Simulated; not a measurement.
**Charge state 0 of W_Al in Al2O3 (R-3c)**

Wanted: the geometry of W_Al at charge 0 in Al2O3 (R-3c), and the states that it brings. We take a cell of 80 host atoms with 1 Al taken out and 1 W put in.

Program: an electronic-structure code. Level of theory: plane-wave PAW DFT, PBEsol; relaxation and single points of a defect supercell. Results are calculated unless marked as measured.

## (1) Set-up

The cell holds 80 atoms: 31 Al, 1 W and 48 O. Its edges and angles: a = 10.278 Å, b = 10.278 Å, c = 10.278 Å, α = 55.3°, β = 55.3°, γ = 55.3°. It derives from Al2O3 (space group R-3c). Nearest the centre at fractional (0.426, 0.426, 0.426): W2 at 0.00 Å, O49 at 1.86 Å, O20 at 1.86 Å, O26 at 1.86 Å, O47 at 1.97 Å, O25 at 1.97 Å, O18 at 1.97 Å, Al1 at 2.66 Å.

Screening for the image-charge correction: ε∞ = (3.29, 3.29, 3.26), ε0 = (9.66, 9.66, 11.75), from a response run on this crystal (DFPT, PBEsol) at that run's own cell.

The cell's shortest repeat is 9.5 Å.

Spin is on, and the cell's moment is fixed at 3 μB.

## (2) Relaxation, PBEsol

Random displacements of about 0.05 Å break the site symmetry at the start, so that the relaxation can reach a distorted minimum if there is one. Forces are taken at one point at (¼, ¼, ¼). The moment is locked at 3 μB to get this spin state; other moments, where tried, are runs of their own.

Input file q0_M3.relax/input.yaml:

```yaml
crystal:
  lattice:
    - [4.77330533, 2.75586912, 8.67524507]
    - [-4.77330533, 2.75586912, 8.67524507]
    - [0.0, -5.51173823, 8.67524507]
  atoms:
    - { symbol: Al, position: [0.3239766, 0.3239766, 0.3239766] }
    - { symbol: W, position: [0.4260234, 0.4260234, 0.4260234], spin: 3.0 }
    - { symbol: Al, position: [0.0739766, 0.0739766, 0.0739766] }
    - { symbol: Al, position: [0.1760234, 0.1760234, 0.1760234] }
    - { symbol: O, position: [0.22208415, 0.02791585, 0.375] }
    - { symbol: O, position: [0.47208415, 0.125, 0.27791585] }
    - { symbol: O, position: [0.02791585, 0.375, 0.22208415] }
    - { symbol: O, position: [0.375, 0.22208415, 0.02791585] }
    - { symbol: O, position: [0.125, 0.27791585, 0.47208415] }
    - { symbol: O, position: [0.27791585, 0.47208415, 0.125] }
    - { symbol: Al, position: [0.3239766, 0.3239766, 0.8239766] }
    - { symbol: Al, position: [0.4260234, 0.4260234, 0.9260234] }
    - { symbol: Al, position: [0.0739766, 0.0739766, 0.5739766] }
    - { symbol: Al, position: [0.1760234, 0.1760234, 0.6760234] }
    - { symbol: O, position: [0.22208415, 0.02791585, 0.875] }
    - { symbol: O, position: [0.47208415, 0.125, 0.77791585] }
    - { symbol: O, position: [0.02791585, 0.375, 0.72208415] }
    - { symbol: O, position: [0.375, 0.22208415, 0.52791585] }
    - { symbol: O, position: [0.125, 0.27791585, 0.97208415] }
    - { symbol: O, position: [0.27791585, 0.47208415, 0.625] }
    - { symbol: Al, position: [0.3239766, 0.8239766, 0.3239766] }
    - { symbol: Al, position: [0.4260234, 0.9260234, 0.4260234] }
    - { symbol: Al, position: [0.0739766, 0.5739766, 0.0739766] }
    - { symbol: Al, position: [0.1760234, 0.6760234, 0.1760234] }
    - { symbol: O, position: [0.22208415, 0.52791585, 0.375] }
    - { symbol: O, position: [0.47208415, 0.625, 0.27791585] }
    - { symbol: O, position: [0.02791585, 0.875, 0.22208415] }
    - { symbol: O, position: [0.375, 0.72208415, 0.02791585] }
    - { symbol: O, position: [0.125, 0.77791585, 0.47208415] }
    - { symbol: O, position: [0.27791585, 0.97208415, 0.125] }
    - { symbol: Al, position: [0.3239766, 0.8239766, 0.8239766] }
    - { symbol: Al, position: [0.4260234, 0.9260234, 0.9260234] }
    - { symbol: Al, position: [0.0739766, 0.5739766, 0.5739766] }
    - { symbol: Al, position: [0.1760234, 0.6760234, 0.6760234] }
    - { symbol: O, position: [0.22208415, 0.52791585, 0.875] }
    - { symbol: O, position: [0.47208415, 0.625, 0.77791585] }
    - { symbol: O, position: [0.02791585, 0.875, 0.72208415] }
    - { symbol: O, position: [0.375, 0.72208415, 0.52791585] }
    - { symbol: O, position: [0.125, 0.77791585, 0.97208415] }
    - { symbol: O, position: [0.27791585, 0.97208415, 0.625] }
    - { symbol: Al, position: [0.8239766, 0.3239766, 0.3239766] }
    - { symbol: Al, position: [0.9260234, 0.4260234, 0.4260234] }
    - { symbol: Al, position: [0.5739766, 0.0739766, 0.0739766] }
    - { symbol: Al, position: [0.6760234, 0.1760234, 0.1760234] }
    - { symbol: O, position: [0.72208415, 0.02791585, 0.375] }
    - { symbol: O, position: [0.97208415, 0.125, 0.27791585] }
    - { symbol: O, position: [0.52791585, 0.375, 0.22208415] }
    - { symbol: O, position: [0.875, 0.22208415, 0.02791585] }
    - { symbol: O, position: [0.625, 0.27791585, 0.47208415] }
    - { symbol: O, position: [0.77791585, 0.47208415, 0.125] }
    - { symbol: Al, position: [0.8239766, 0.3239766, 0.8239766] }
    - { symbol: Al, position: [0.9260234, 0.4260234, 0.9260234] }
    - { symbol: Al, position: [0.5739766, 0.0739766, 0.5739766] }
    - { symbol: Al, position: [0.6760234, 0.1760234, 0.6760234] }
    - { symbol: O, position: [0.72208415, 0.02791585, 0.875] }
    - { symbol: O, position: [0.97208415, 0.125, 0.77791585] }
    - { symbol: O, position: [0.52791585, 0.375, 0.72208415] }
    - { symbol: O, position: [0.875, 0.22208415, 0.52791585] }
    - { symbol: O, position: [0.625, 0.27791585, 0.97208415] }
    - { symbol: O, position: [0.77791585, 0.47208415, 0.625] }
    - { symbol: Al, position: [0.8239766, 0.8239766, 0.3239766] }
    - { symbol: Al, position: [0.9260234, 0.9260234, 0.4260234] }
    - { symbol: Al, position: [0.5739766, 0.5739766, 0.0739766] }
    - { symbol: Al, position: [0.6760234, 0.6760234, 0.1760234] }
    - { symbol: O, position: [0.72208415, 0.52791585, 0.375] }
    - { symbol: O, position: [0.97208415, 0.625, 0.27791585] }
    - { symbol: O, position: [0.52791585, 0.875, 0.22208415] }
    - { symbol: O, position: [0.875, 0.72208415, 0.02791585] }
    - { symbol: O, position: [0.625, 0.77791585, 0.47208415] }
    - { symbol: O, position: [0.77791585, 0.97208415, 0.125] }
    - { symbol: Al, position: [0.8239766, 0.8239766, 0.8239766] }
    - { symbol: Al, position: [0.9260234, 0.9260234, 0.9260234] }
    - { symbol: Al, position: [0.5739766, 0.5739766, 0.5739766] }
    - { symbol: Al, position: [0.6760234, 0.6760234, 0.6760234] }
    - { symbol: O, position: [0.72208415, 0.52791585, 0.875] }
    - { symbol: O, position: [0.97208415, 0.625, 0.77791585] }
    - { symbol: O, position: [0.52791585, 0.875, 0.72208415] }
    - { symbol: O, position: [0.875, 0.72208415, 0.52791585] }
    - { symbol: O, position: [0.625, 0.77791585, 0.97208415] }
    - { symbol: O, position: [0.77791585, 0.97208415, 0.625] }
  host:
    repeats: [2, 2, 2]
    atoms:
      - { symbol: Al, position: [0.6479532, 0.6479532, 0.6479532] }
      - { symbol: Al, position: [0.8520468, 0.8520468, 0.8520468] }
      # ... 8 more atoms of the perfect host
basis:
  ecutwfc: 420
  xc_grid: 2
hamiltonian:
  xc: pbesol
  pseudopotentials: { kind: paw, paw: { folder: soft_1 }, xc_functional: pbe }
kpoints:
  mp_grid: { grid: [1, 1, 1], shift: [0.25, 0.25, 0.25] }
magnetization:
  spin_polarized: true
  initial_magnetization: 3
  spin_locking: { lock_magnetization: hard }
scf:
  occupations: { method: fixed }
  max_iter: 60
output:
  forces: true
  charged_corrections:
    epsilon: [3.29, 3.29, 3.26]
    static_epsilon: [9.66, 9.66, 11.75]
    defect_position: [0.426023, 0.426023, 0.426023]
relax:
  f_tol: 0.02
  max_steps: 80
  random_displacement: { amplitude: 0.05, seed: 4985 }
checkpoint:
  write: "../q0_M3.relax.run"
  compress: false
  write_wavefunctions: true
  write_every: 100000
```

Started as:

```
$ dft run input.yaml --threads 4 --pin off --max-ram 15073MiB --backend cpu --events-out ev --progress --plain --runs-dir out
```

Numbers of over 12 decimals in the logs are rounded to 6 here.

The program printed:

```text
[... repeated set-up lines and file paths are left out, and long positions are rounded to six places ...]
Engine: dft, aarch64-unknown-linux-gnu
Pseudopotentials: kind: paw
Pseudopotential: Al, paw, valence charge 3, recommended cutoff 420 eV (normal), soft_1/Al.paw
Pseudopotential: W, paw, valence charge 14, recommended cutoff 420 eV (normal), soft_1/W.paw
Pseudopotential: O, paw, valence charge 6, recommended cutoff 420 eV (normal), soft_1/O.paw
Functional definition: PBEsol
  exchange = pbesol_x
  correlation = pbesol_c
Crystal: 80 atoms, lattice volume = 684.717 Å³
Basis set: ecut = 420 eV, 13355 PW (Γ), exchange–correlation on 144×144×144 points (8 copies of the dense FFT grid, shifted against one another)
Bands: 279, of which v1, the nominal top of the filled ones, is band 198 counted from 1 (197 counted from 0)
Symmetry: 1 space group operations
k-points: 1
Non-local potential: Al, projectors of the file, l = 0: 2, l = 1: 2, l = 2: 1
Non-local potential: W, projectors of the file, l = 0: 3, l = 1: 2, l = 2: 2, l = 3: 1
Non-local potential: O, projectors of the file, l = 0: 2, l = 1: 2, l = 2: 1
PAW form: soft (Blöchl's): semilocal exchange-correlation on the pseudo side does not see the compensation charge
PAW frozen core: Al, regenerated for the run's functional, and the local potential with it (the file was generated under x = pbe(κ = 0.804, μ = 0.219515), c = pbe(β = 0.066725))
PAW frozen core: W, regenerated for the run's functional, and the local potential with it (the file was generated under x = pbe(κ = 0.804, μ = 0.219515), c = pbe(β = 0.066725))
PAW frozen core: O, regenerated for the run's functional, and the local potential with it (the file was generated under x = pbe(κ = 0.804, μ = 0.219515), c = pbe(β = 0.066725))
PAW one-centre angular grid: Al, 110 points (default); XC on 64 Gauss nodes
PAW one-centre angular grid: W, 590 points (default); XC on 64 Gauss nodes
PAW one-centre angular grid: O, 110 points (default); XC on 64 Gauss nodes
Initial density: superposition of atomic densities (chi_scale 0.1, normalization cell, long waves kept (reshape's long-wave potential 0.06 eV rms))
Starting moments: Σ|m| = 3 μB on 1 of 80 sites
Initial wavefunctions: pseudopotential atomic-orbital guess
Functional: x = pbesol(κ = 0.804, μ = 0.123457), c = pbesol(β = 0.046)
SCF iter   1: F=—  HF=-53578.152269 eV  |F-HF|=—  |Δ(HF+E_count)|=         —  Δρ=6.09e-2 (↑6.09e-2 ↓6.09e-2)  dr2=9.19e1  dr2_m=1.20e0  M=3.000 μB ∫|m|=3.036 μB  β_m=0.30  ethr=3.10e-3  ⟨swp⟩=5.0  Hψ=1670  notcnv=0  defer=156
preconditioner: auto → Resta (q_TF=auto, 2.489 Å⁻¹)  ε∞=3.4  [insulator: Δε(μ)=1.354 eV  Ē_g=18.182 eV  n_scr=174 (ndim 8)  ℏωp=27.9 eV  f_vac=0.000  ε∞_Penn≈3.4]
spin=Collinear: Resta preconditioning applied to the charge; magnetization (m = ρ↑ − ρ↓) channel mixes plain (no charge-response kernel on spin).
SCF iter   2: F=—  HF=-53558.615874 eV  |F-HF|=—  |Δ(HF+E_count)|=    1.95e1  Δρ=3.09e-2 (↑3.04e-2 ↓3.09e-2)  dr2=2.32e1  dr2_m=6.39e-1  M=3.000 μB ∫|m|=3.043 μB  β_m=0.44  ethr=3.10e-3  ⟨swp⟩=2.0  Hψ=945  notcnv=0  defer=157
SCF iter   3: F=—  HF=-53552.599035 eV  |F-HF|=—  |Δ(HF+E_count)|=    6.02e0  Δρ=1.29e-2 (↑1.28e-2 ↓1.29e-2)  dr2=2.03e0  dr2_m=1.10e-1  M=3.000 μB ∫|m|=3.055 μB  β_m=0.69  ethr=3.10e-3  ⟨swp⟩=2.5  Hψ=796  notcnv=0  defer=157
SCF iter   4: F=—  HF=-53552.265700 eV  |F-HF|=—  |Δ(HF+E_count)|=   3.33e-1  Δρ=1.11e-3 (↑1.11e-3 ↓1.02e-3)  dr2=2.20e-2  dr2_m=3.99e-4  M=3.000 μB ∫|m|=3.077 μB  β_m=0.69  ethr=5.13e-4  ⟨swp⟩=2.5  Hψ=694  notcnv=0  defer=157
SCF iter   5: F=—  HF=-53552.269720 eV  |F-HF|=—  |Δ(HF+E_count)|=   4.02e-3  Δρ=4.22e-4 (↑3.99e-4 ↓4.22e-4)  dr2=2.66e-3  dr2_m=1.18e-4  M=3.000 μB ∫|m|=3.069 μB  β_m=0.79  ethr=5.57e-6  ⟨swp⟩=3.0  Hψ=895  notcnv=0  defer=159
SCF iter   6: F=—  HF=-53552.271965 eV  |F-HF|=—  |Δ(HF+E_count)|=   2.25e-3  Δρ=2.27e-4 (↑2.27e-4 ↓2.20e-4)  dr2=9.56e-4  dr2_m=4.78e-6  M=3.000 μB ∫|m|=3.069 μB  β_m=0.72  ethr=6.72e-7  ⟨swp⟩=2.0  Hψ=831  notcnv=0  defer=159
SCF iter   7: F=—  HF=-53552.271927 eV  |F-HF|=—  |Δ(HF+E_count)|=   3.78e-5  Δρ=4.23e-5 (↑4.10e-5 ↓4.23e-5)  dr2=4.71e-5  dr2_m=7.49e-8  M=3.000 μB ∫|m|=3.069 μB  β_m=0.83  ethr=2.42e-7  ⟨swp⟩=2.0  Hψ=774  notcnv=0  defer=159
SCF iter   8: F=-53552.271945 eV  HF=-53552.271946 eV  |F-HF|=1.69e-6  |Δ(HF+E_count)|=   1.94e-5  Δρ=1.68e-5 (↑1.68e-5 ↓1.57e-5)  dr2=6.62e-6  dr2_m=8.30e-8  M=3.000 μB ∫|m|=3.069 μB  ethr=2.53e-9  ⟨swp⟩=4.0  Hψ=1378  notcnv=0
SCF 1 converged in 8 iterations: F = -53552.271945 eV  dr2 = 6.62e-6
  greatest PAW one-centre occupation: 1.001 electrons in one spin orbital (limit 2), on the W atom at site 1 (counted from 0), in its partial waves of l = 1
relax step   1: F+E_penalty+E_count = -53552.27194480 eV  Δ(F+E_penalty+E_count) = +0.000e0 eV  max|allowed force component| = 6.662e0 eV/Å  Δτ_max = 0.0000 Å  (8 SCF iters, dr2 threshold 1.00e-5 eV, accepted)
[... the SCF cycles and remarks between the steps are left out from here to the last step ...]
relax step   2: F+E_penalty+E_count = -53555.93352203 eV  Δ(F+E_penalty+E_count) = -3.662e0 eV  max|allowed force component| = 1.691e0 eV/Å  Δτ_max = 0.1495 Å  (6 SCF iters, dr2 threshold 1.00e-4 eV, accepted)
relax step   3: F+E_penalty+E_count = -53556.83894548 eV  Δ(F+E_penalty+E_count) = -9.054e-1 eV  max|allowed force component| = 2.886e-1 eV/Å  Δτ_max = 0.0670 Å  (6 SCF iters, dr2 threshold 1.00e-4 eV, accepted)
relax step   4: F+E_penalty+E_count = -53556.86548291 eV  Δ(F+E_penalty+E_count) = -2.654e-2 eV  max|allowed force component| = 4.802e-2 eV/Å  Δτ_max = 0.0111 Å  (5 SCF iters, dr2 threshold 5.21e-6 eV, accepted)
SCF iter   1: F=—  HF=-53556.865312 eV  |F-HF|=—  |Δ(HF+E_count)|=         —  Δρ=7.11e-5 (↑7.11e-5 ↓6.91e-5)  dr2=1.02e-4  dr2_m=4.14e-6  M=3.000 μB ∫|m|=3.095 μB  β_m=0.30  ethr=4.43e-7  ⟨swp⟩=4.0  Hψ=1065  notcnv=0  defer=159
SCF iter   2: F=—  HF=-53556.865289 eV  |F-HF|=—  |Δ(HF+E_count)|=   2.33e-5  Δρ=5.00e-5 (↑5.00e-5 ↓4.74e-5)  dr2=5.02e-5  dr2_m=2.14e-6  M=3.000 μB ∫|m|=3.095 μB  β_m=0.63  ethr=2.59e-8  ⟨swp⟩=1.0  Hψ=574  notcnv=0  defer=156
SCF iter   3: F=—  HF=-53556.865765 eV  |F-HF|=—  |Δ(HF+E_count)|=   4.76e-4  Δρ=1.18e-5 (↑1.05e-5 ↓1.18e-5)  dr2=2.81e-6  dr2_m=2.90e-8  M=3.000 μB ∫|m|=3.095 μB  β_m=0.60  ethr=1.27e-8  ⟨swp⟩=2.0  Hψ=769  notcnv=0  defer=155
SCF iter   4: F=—  HF=-53556.865764 eV  |F-HF|=—  |Δ(HF+E_count)|=   5.55e-7  Δρ=3.84e-6 (↑3.84e-6 ↓3.78e-6)  dr2=2.76e-7  dr2_m=1.31e-9  M=3.000 μB ∫|m|=3.095 μB  β_m=0.78  ethr=7.12e-10  ⟨swp⟩=2.0  Hψ=766  notcnv=0  defer=155
SCF iter   5: F=-53556.865764 eV  HF=-53556.865764 eV  |F-HF|=2.94e-8  |Δ(HF+E_count)|=   3.90e-8  Δρ=1.40e-6 (↑1.37e-6 ↓1.40e-6)  dr2=3.82e-8  dr2_m=1.03e-10  M=3.000 μB ∫|m|=3.095 μB  ethr=2.53e-11  ⟨swp⟩=3.0  Hψ=1344  notcnv=0
SCF 5 converged in 5 iterations: F = -53556.865764 eV  dr2 = 3.82e-8
relax step   5: F+E_penalty+E_count = -53556.86576408 eV  Δ(F+E_penalty+E_count) = -2.812e-4 eV  max|allowed force component| = 3.923e-3 eV/Å  Δτ_max = 0.0016 Å  (5 SCF iters, accepted)
NSCF: frozen V_eff on 1 k-points
the band table was solved once a step of the walk had ended and its energy, with any forces and stress, was formed, with the checks that follow a solve (2889 applications of the Hamiltonian). They found nothing against the state; [...]
SCF converged after 5 iterations
Magnetization: 3.0000 μB (199.0000 up, 196.0000 down)
Absolute magnetization: 3.1063 μB (∫|ρ↑−ρ↓|, with the PAW one-centre terms)
Spin contamination: 0.0065 ħ² per cell (⟨S²⟩ above its minimum at these occupations)
Per-site moments (μB) at R_I (Å): [(0.000880416, 0.760751), (1.248677, 0.838956), (0.000188454, 0.766856), [... 77 left out ...]
Free energy (F): -53556.865764 eV
Harris-Foulkes:  -53556.865764 eV  (|F-HF|=2.94e-8)
Internal energy: -53556.865764 eV  (E = F + TS)
E sigma→0 (E₀):  -53556.865764 eV
Fermi energy:    11.753644 (↑ 11.753644, ↓ 7.800451) eV
--- Per-component energies (eV) ---
  E_band       = 317.804007
  E_kinetic    = 9505.481202
  E_local      = -16850.824404  (includes V_loc(G=0)·N_el)
  E_nonlocal   = 2800.104555
  E_hartree    = 6435.722332
  E_xc         = -4910.038711
  E_vxc        = -5618.114703  (∫ρ·V_xc dr)
  E_paw        = -30176.905864  (= ΣΔE_a)
  E_vpaw       = -2390.326327  (= ΣTr[D̂ρ^β])
  E_aug_tail   = 0.038240  (compensation charges beyond the density's cutoff)
  E_ewald      = -20362.952102
  E_core_change = 2.508989  (= ΣΔE_core)
  E_smearing   = -0.000000  (= −TS)
  E_closure    = -0.000000  (closes the sum)
  Σ components = -53556.865764   (vs F -53556.865764, Δ=0.00e0)
--- Forces (eV/Å), atoms counted from 1 ---
  atom   1  Al     0.00034217     0.00016709     0.00155052
  atom   2  W     -0.00054674    -0.00050631    -0.00392306
  [... 15 atoms left out ...]
  atom  18  O      0.00004025     0.00162027     0.00041498
  [... 1 atom left out ...]
  atom  20  O     -0.00063012    -0.00049595     0.00049148
  [... 4 atoms left out ...]
  atom  25  O      0.00115264    -0.00122660     0.00019468
  atom  26  O     -0.00013901     0.00028289     0.00028114
  [... 20 atoms left out ...]
  atom  47  O     -0.00145351    -0.00078784     0.00078854
  [... 1 atom left out ...]
  atom  49  O      0.00106306    -0.00064447     0.00085925
  [... 3 atoms left out ...]
  atom  53  Al     0.00009367     0.00021899     0.00002827
  [... 9 atoms left out ...]
  atom  63  Al     0.00015775    -0.00059150    -0.00019903
  [... 17 atoms left out ...]
  max |Σ_I F_I| component: 2.17e-5 eV/Å
--- Band table (eV) ---
  k-point 0 ↑: bands = ["-62.9555", "-27.5771", "-27.5771", "-27.5451", [... 271 left out ...] "20.8744", "20.8972", "20.9993", "21.0290"]
  k-point 0 ↓: bands = ["-61.9381", "-26.2356", "-26.2356", "-26.1775", [... 271 left out ...] "20.9200", "20.9388", "21.0265", "21.0605"]
--- Relaxed structure (5 steps of the walk, 5 accepted, 0 SCFs on fresh bases) ---
  F+E_penalty+E_count = -53556.86576408 eV   max|allowed force component| = 3.923e-3 eV/Å
  atoms:
    - { symbol: Al, position: [0.322417, 0.322137, 0.322007] }
    - { symbol: W, position: [0.426028, 0.425731, 0.425597] }
    [... 15 atoms left out ...]
    - { symbol: O, position: [0.376501, 0.208040, 0.532038] }
    [... 1 atom left out ...]
    - { symbol: O, position: [0.262146, 0.474668, 0.643602] }
    [... 4 atoms left out ...]
    - { symbol: O, position: [0.208336, 0.532165, 0.376079] }
    - { symbol: O, position: [0.474965, 0.643734, 0.261722] }
    [... 20 atoms left out ...]
    - { symbol: O, position: [0.532453, 0.376215, 0.207907] }
    [... 1 atom left out ...]
    - { symbol: O, position: [0.644022, 0.261853, 0.474541] }
    [... 3 atoms left out ...]
    - { symbol: Al, position: [0.578177, 0.067901, 0.576422] }
    [... 9 atoms left out ...]
    - { symbol: Al, position: [0.576840, 0.577892, 0.067770] }
    [... 17 atoms left out ...]
```

Wall time 91 s (4 threads of Arm Neoverse V1, shared host); peak memory 2.4 GiB.

Relaxation path:

```tsv
step	energy less that of the first step (eV)	largest force component (eV/Å)
1	0.0000	6.6618
2	-3.6616	1.6908
3	-4.5670	0.2886
4	-4.5935	0.0480
5	-4.5938	0.0039
```

The atoms that moved most (Å, from the sites as typed, ahead of the random displacement, the mean shift of all atoms taken out):

```tsv
atom	dx	dy	dz	length
O26	-0.077	0.147	0.048	0.173
O49	0.166	-0.007	0.048	0.173
O20	-0.089	-0.140	0.048	0.173
O47	0.014	0.092	-0.072	0.118
O18	0.073	-0.059	-0.072	0.118
O25	-0.087	-0.034	-0.072	0.118
Al63	-0.006	0.051	0.006	0.052
Al53	0.048	-0.020	0.006	0.052
```

The largest force component ends at 0.0039 eV/Å, within the tolerance of 0.02 eV/Å. The energy fell by 4.59 eV, counted from the randomly displaced start.

Neighbours of W2 at the end:

```tsv
atom	distance (Å)
O49	2.034
O26	2.034
O20	2.034
O47	2.083
O25	2.083
O18	2.083
Al1	2.696
Al63	2.847
Al33	2.847
Al53	2.847
```

(Continued in part 2 of 2.)

[Logs are printed without paths, hosts, clocks, repeated set-up lines and the standing remarks that a program may print on its own settings, such as how far it seeks lower states.]

[Hosts, paths, dates, database ids (printed as entryN), source tags and the programs' standing remarks are cut or masked in the printed files.]

[A defect's name tells the site on which it was built; relaxed atoms can leave that site.]

[For some hosts the program warned that the k-mesh of the response run may be too coarse for force constants and the static dielectric constant; such warnings are not shown here.]
